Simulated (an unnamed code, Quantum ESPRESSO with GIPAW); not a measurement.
# From a shielding tensor to span, skew and asymmetry: 1H in NaOH

A GIPAW calculation (PBE, plane-wave PAW, Quantum ESPRESSO with GIPAW in a patched development version; no macroscopic shape term) gives this shielding tensor, in ppm and Cartesian axes, for one H site of NaOH (atom 3; bound to O; site symmetry 3m):

```
     20.984        0.000        0.000
      0.000       20.984        0.000
      0.000        0.000       35.021
```

The cell is the R3m form of a database entry, atoms relaxed, static and at 0 K.

**Task.** Find the isotropic shielding, the principal values, span and skew, and the reduced anisotropy and asymmetry.

1. The isotropic value is a third of the trace: (20.984 + 20.984 + 35.021) / 3 = 25.66 ppm.

2. Line positions depend to first order on the symmetric part alone, (σ + σᵀ)/2, which here differs from the tensor by rounding at most. Less the isotropic value it is

```
     -4.679        0.000        0.000
      0.000       -4.679        0.000
      0.000        0.000        9.358
```

3. For this traceless matrix D, let p = tr(D²)/6 = 21.89 and q = det(D)/2 = 102.4. With φ = arccos(q / p^(3/2)) / 3 = 0.00°, the eigenvalues are 2√p cos(φ + 120°·m): 9.36, -4.68 and -4.68. So σ11 = 20.98, σ22 = 20.98 and σ33 = 35.02 ppm.

4. Span Ω = σ33 − σ11 = 14.04 ppm. Skew κ = 3(σ_iso − σ22)/Ω = 1.00.

5. In the Haeberlen order, zz is the value farthest from σ_iso (35.02), yy the nearest (20.98). The reduced anisotropy is σ_zz − σ_iso = 9.36 ppm and η = (σ_yy − σ_xx)/(σ_zz − σ_iso) = 0.00. η = 0 and κ = ±1 follow from the axis through the site.

6. From the shielding alone, a static powder pattern of a rigid site is 14.04 ppm wide, with its peak 14.04 ppm from the most shielded edge; dipolar couplings among these abundant spins would blur it.

Measured cost of this study's runs, whether or not they are used above (PBE, NaHO, 3 atoms, k-mesh 5×5×5, cutoff 75 Ry), all on 2 MPI ranks of Arm Neoverse N1, shared host:

| program | run | wall time |
| --- | --- | --- |
| Quantum ESPRESSO's pw.x | SCF | 29 s |
| Quantum ESPRESSO's gipaw.x | NMR shieldings | 2.8 min |

Each time is that of one step. Some steps read the files of earlier runs, which need not all be listed here.

[Banner, clock, file and message-heading lines were taken out of the pw.x and gipaw.x logs.]

[Logs are printed without paths, hosts, clocks, repeated set-up lines and the standing remarks that a program may print on its own settings, such as how far it seeks lower states.]

[Hosts, paths, dates, database ids (printed as entryN), source tags and the programs' standing remarks are cut or masked in the printed files.]

[This study's Quantum ESPRESSO runs used a patched development version (8.0dev).]
